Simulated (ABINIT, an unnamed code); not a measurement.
# Excitons of Rb2Te (Fm-3m): kernels and approximations, part 2 of 2

Aim: the absorption spectrum of Rb2Te (Fm-3m) with electron-hole interaction, and what each part of the kernel does.

ABINIT 10.8.3 and the unnamed code; LDA and many-body steps on it, plane waves. Known limits of the many-body steps: not at the basis limit; no spin-orbit coupling; coarse k mesh; bindings not settled in the k mesh.

So far. Step 8 (Dielectric constant by perturbation theory): The field response gives a mean ε∞ of 3.58, which the model screening below takes as its input. Step 10 (Empty states on the mesh, 4×4×4 mesh, 36 bands): On this mesh the gap is 1.745 eV.

### 11. Denser, shifted k mesh (4×4×4) (continued)

The ε₂ has structure finer than the step of the table below, so its rows give means over 0.2 eV, whole bins alone (the curve runs from 0 to 9 eV). Peaks (eV: height): BSE 2.65: 2.46, 3.20: 3.42, 4.75: 4.93, 7.35: 3.36; no electron-hole interaction 5.35: 6.31, 7.90: 3.32; Kohn-Sham, no shift 4.15: 6.26, 6.65: 3.29.

Mean over the three Cartesian directions of q; broadening 0.15 eV; transition window only. Limits: finite bands, cutoff and mesh; no spin-orbit coupling; exciton not shown settled in the k mesh. Table of ε₂ by photon energy; means over each step:

| photon energy (eV) | BSE | no electron-hole interaction | Kohn-Sham, no shift |
| --- | --- | --- | --- |
| 0.2 | 0.00841 | 0.00477 | 0.0124 |
| 0.4 | 0.0172 | 0.00965 | 0.0256 |
| 0.6 | 0.0267 | 0.0148 | 0.0403 |
| 0.8 | 0.0374 | 0.0203 | 0.0580 |
| 1.0 | 0.0501 | 0.0263 | 0.0810 |
| 1.2 | 0.0658 | 0.0331 | 0.114 |
| 1.4 | 0.0863 | 0.0410 | 0.169 |
| 1.6 | 0.115 | 0.0504 | 0.293 |
| 1.8 | 0.159 | 0.0619 | 0.694 |
| 2.0 | 0.235 | 0.0768 | 1.07 |
| 2.2 | 0.402 | 0.0971 | 0.762 |
| 2.4 | 0.924 | 0.127 | 1.17 |
| 2.6 | 2.16 | 0.179 | 1.95 |
| 2.8 | 1.67 | 0.293 | 2.57 |
| 3.0 | 1.96 | 0.661 | 2.95 |
| 3.2 | 3.26 | 1.09 | 3.09 |
| 3.4 | 3.11 | 0.776 | 3.84 |
| 3.6 | 2.64 | 1.13 | 4.52 |
| 3.8 | 2.37 | 1.91 | 4.52 |
| 4.0 | 2.86 | 2.54 | 5.26 |
| 4.2 | 3.58 | 2.95 | 5.75 |
| 4.4 | 4.34 | 3.07 | 4.73 |
| 4.6 | 4.65 | 3.78 | 4.99 |
| 4.8 | 4.72 | 4.50 | 4.38 |
| 5.0 | 3.89 | 4.53 | 3.87 |
| 5.2 | 3.18 | 5.15 | 3.16 |
| 5.4 | 2.89 | 5.84 | 2.11 |
| 5.6 | 2.62 | 4.74 | 1.82 |
| 5.8 | 2.51 | 5.00 | 1.94 |
| 6.0 | 1.88 | 4.44 | 2.22 |
| 6.2 | 1.63 | 3.90 | 2.41 |
| 6.4 | 2.03 | 3.23 | 2.52 |
| 6.6 | 2.41 | 2.17 | 3.06 |
| 6.8 | 2.87 | 1.82 | 2.83 |
| 7.0 | 2.86 | 1.93 | 2.26 |
| 7.2 | 2.97 | 2.20 | 2.33 |
| 7.4 | 3.25 | 2.41 | 1.62 |
| 7.6 | 3.01 | 2.51 | 0.776 |
| 7.8 | 3.29 | 3.02 | 0.403 |
| 8.0 | 2.91 | 2.90 | 0.253 |
| 8.2 | 1.63 | 2.26 | 0.174 |
| 8.4 | 0.793 | 2.34 | 0.127 |
| 8.6 | 0.445 | 1.69 | 0.100 |
| 8.8 | 0.286 | 0.819 | 0.0820 |

### 12. Empty states on the mesh, 4×4×4 mesh, 36 bands

This step: DFT, LDA, plane waves, norm-conserving pseudopotentials.

File run.abi:

```
acell 3*1.0 Angstrom
rprim 
  -0.000000000000 4.281104429000 4.281104429000
  4.281104429000 -0.000000000000 4.281104429000
  4.281104429000 4.281104429000 -0.000000000000
ntypat 2
znucl 37 52
natom 3
typat 1 1 2
xred 
  0.250000000000 0.250000000000 0.250000000000
  0.750000000000 0.750000000000 0.750000000000
  0.000000000000 0.000000000000 0.000000000000
pp_dirpath "pseudos"
pseudos "Rb.upf, Te.upf"
ecut 39
ngkpt 4 4 4
nshiftk 1
shiftk 0.11 0.21 0.31
kptopt 3
chksymbreak 0
iscf -2
irdden 1
istwfk *1
nband 36
nbdbuf 4
tolwfr 1e-09
nstep 60
prtvol 0
indata_prefix "in"
outdata_prefix "out"
tmpdata_prefix "tmp"
```

Run with:

```sh
OMP_NUM_THREADS=1 mpirun -n 4 abinit run.abi > log
```

This step gave:

```yaml
gap: 1.745 eV
k_of_the_valence_top: -0.4725, -0.4475, 0.0775
k_of_the_conduction_bottom: 0.0275, 0.0525, 0.0775
least_direct_gap: 1.939 eV
k_points_computed: 64
lowest_point_of_the_top_converged_band_above_the_valence_top: 7.850 eV
```

On this mesh the gap is 1.745 eV.

### 13. Denser, shifted k mesh (4×4×4)

This step: Bethe-Salpeter equation on LDA with a scissors shift, plane waves, norm-conserving pseudopotentials.

run.abi, as its differences from that of step 12:

```diff
@@ -21,10 +21,23 @@
 chksymbreak 0
-iscf -2
+istwfk *1
+occopt 1
+irdwfk 1
+optdriver 99
+bs_calctype 1
+mbpt_sciss 1.214 eV
+bs_loband 19
+nband 30
+bs_exchange_term 1
+bs_coulomb_term 21
+bs_coupling 0
+bs_algorithm 2
+bs_freq_mesh 0 9 0.05 eV
+zcut 0.15 eV
+ecuteps 3
+ecutwfn 19.5
+inclvkb 2
+mdf_epsinf 3.58
 irdden 1
-istwfk *1
-nband 36
-nbdbuf 4
-tolwfr 1e-09
-nstep 60
-prtvol 0
+bs_haydock_niter 300
+bs_haydock_tol -0.02 0
 indata_prefix "in"
```

Numbers from this step:

* direct gap of the transition levels: 3.153 eV
* transitions in the window: 1728
* Coulomb term of one mesh cell: 0.5299 eV

### 14. First band above the last

run.abi, as its differences from that of step 13:

```diff
@@ -16,6 +16,6 @@
 ecut 39
-ngkpt 4 4 4
+ngkpt 2 2 2
 nshiftk 1
-shiftk 0.11 0.21 0.31
-kptopt 3
+shiftk 0 0 0
+kptopt 1
 chksymbreak 0
@@ -27,17 +27,14 @@
 mbpt_sciss 1.214 eV
-bs_loband 19
-nband 30
+bs_loband 24
+nband 23
 bs_exchange_term 1
-bs_coulomb_term 21
+bs_coulomb_term 11
 bs_coupling 0
-bs_algorithm 2
-bs_freq_mesh 0 9 0.05 eV
+bs_algorithm 1
+bs_freq_mesh 0 6 0.05 eV
 zcut 0.15 eV
-ecuteps 3
+ecuteps 3.6
 ecutwfn 19.5
 inclvkb 2
-mdf_epsinf 3.58
-irdden 1
-bs_haydock_niter 300
-bs_haydock_tol -0.02 0
+irdscr 1
 indata_prefix "in"
```

The run stopped with an error.

The program's words: Wrong number of transitions: my_hsize= 0 #8  0x63152dff284 in __libc_start_call_main #9  0x63152dff337 in __libc_start_main@GLIBC_2.2.5 #8  0x1372b03dc284 in __libc_start_call_main #9  0x1372b03dc337 in __libc_start_main@GLIBC_2.2.5

The fault put into this input: a window without a filled band.

### 15. The runs together

| run | mesh | transitions | broadening (eV) | direct gap (eV) | lowest state (eV) | binding (eV) | mesh cell's term (eV) | tallest peak (eV) | height |
| --- | --- | --- | --- | --- | --- | --- | --- | --- | --- |
| excitons | 2×2×2 | 216 | 0.15 | 3.066 | 2.356 | 0.710 | 0.830 | 2.35 | 12.3 |
| triplet (no exchange term) | 2×2×2 | 96 | 0.15 | 3.066 | 2.292 | 0.774 | 0.830 | - | - |
| beyond Tamm-Dancoff | 2×2×2 | 96 | 0.15 | 3.066 | 2.360 | 0.706 | 0.830 | 2.35 | 11.5 |
| model screening | 2×2×2 | 216 | 0.15 | 3.066 | - | - | 1.060 | 2.20 | 10.9 |
| denser, shifted k mesh (4×4×4) | 4×4×4 | 1728 | 0.15 | 3.153 | - | - | 0.530 | 4.75 | 4.93 |
| denser, shifted k mesh (4×4×4) | 4×4×4 | 1728 | 0.15 | 3.153 | - | - | 0.530 | 4.75 | 4.93 |

### 16. What came out

* excitons: lowest state 2.356 eV (not settled in the k mesh)
* triplet (no exchange term): lowest state 2.292 eV (not settled in the k mesh)
* beyond Tamm-Dancoff: lowest state 2.360 eV (not settled in the k mesh)
* model screening: tallest peak 2.2 eV
* denser, shifted k mesh (4×4×4): tallest peak 4.8 eV
* denser, shifted k mesh (4×4×4): tallest peak 4.8 eV

**Reading.** On the 2×2×2 mesh the lowest exciton lies at 2.356 eV, 0.710 eV below the direct gap; one cell of the mesh carries a screened Coulomb term of 0.83 eV, so this binding is not shown settled. Triplet (no exchange term), against «excitons (2×2×2)»: the lowest state moves by −0.064 eV (keys changed: nband, bs_exchange_term and bs_freq_mesh). Triplets are dark. Beyond Tamm-Dancoff, against «excitons (2×2×2)»: the lowest state stays within 0.01 eV (keys changed: nband, bs_coupling and bs_freq_mesh). Model screening, against «excitons (2×2×2)»: the tallest peak goes from 2.35 eV to 2.20 eV (keys changed: bs_coulomb_term, bs_algorithm, irdscr, mdf_epsinf, irdden, bs_haydock_niter and bs_haydock_tol). Denser, shifted k mesh (4×4×4), against «model screening (2×2×2)»: the tallest peak goes from 2.20 eV to 4.75 eV (keys changed: ngkpt, shiftk, kptopt and ecuteps). Denser, shifted k mesh (4×4×4), against «denser, shifted k mesh (4×4×4)»: the tallest peak stays. For «beyond Tamm-Dancoff» the program prints the energy to 0.01 eV alone, so further digits and smaller shifts mean nothing. A rigid shift treats all transitions alike. In the G0W0 table the openings from the upper filled bands to the empty bands at the same k run from +1.02 to +1.60 eV (median +1.51), where the shift is +1.21 eV, so peaks stand off by such differences. Lines within a few meV of each other can be one level split by numerical noise, or distinct levels. Screening is static and electronic alone, and only transitions inside the band window count. The 2×2×2 mesh is coarse for this cell, which bears on the long-range parts of exchange and screening. The many-body steps are scalar-relativistic: spin-orbit coupling is not in them.

[Paths, hosts, dates, memory and timing lines, banners, echoed tables and standing remarks are left out of the program output.]

[Logs are printed without paths, hosts, clocks, repeated set-up lines and the standing remarks that a program may print on its own settings, such as how far it seeks lower states.]

[Runs of the session that timed out or met a known fault of the program may be left out.]

[Hosts, paths, dates, database ids (printed as entryN), source tags and the programs' standing remarks are cut or masked in the printed files.]

[G0W0 gaps are taken among the corrected bands and points alone; a level outside them can change the order at an edge.]

[Where the unnamed code stands beside ABINIT at settings called matched, ABINIT's density can come from a denser mesh and the files from another edition; pairs whose starting gaps differed by over 0.03 eV were left out, so agreement reads better than it is.]
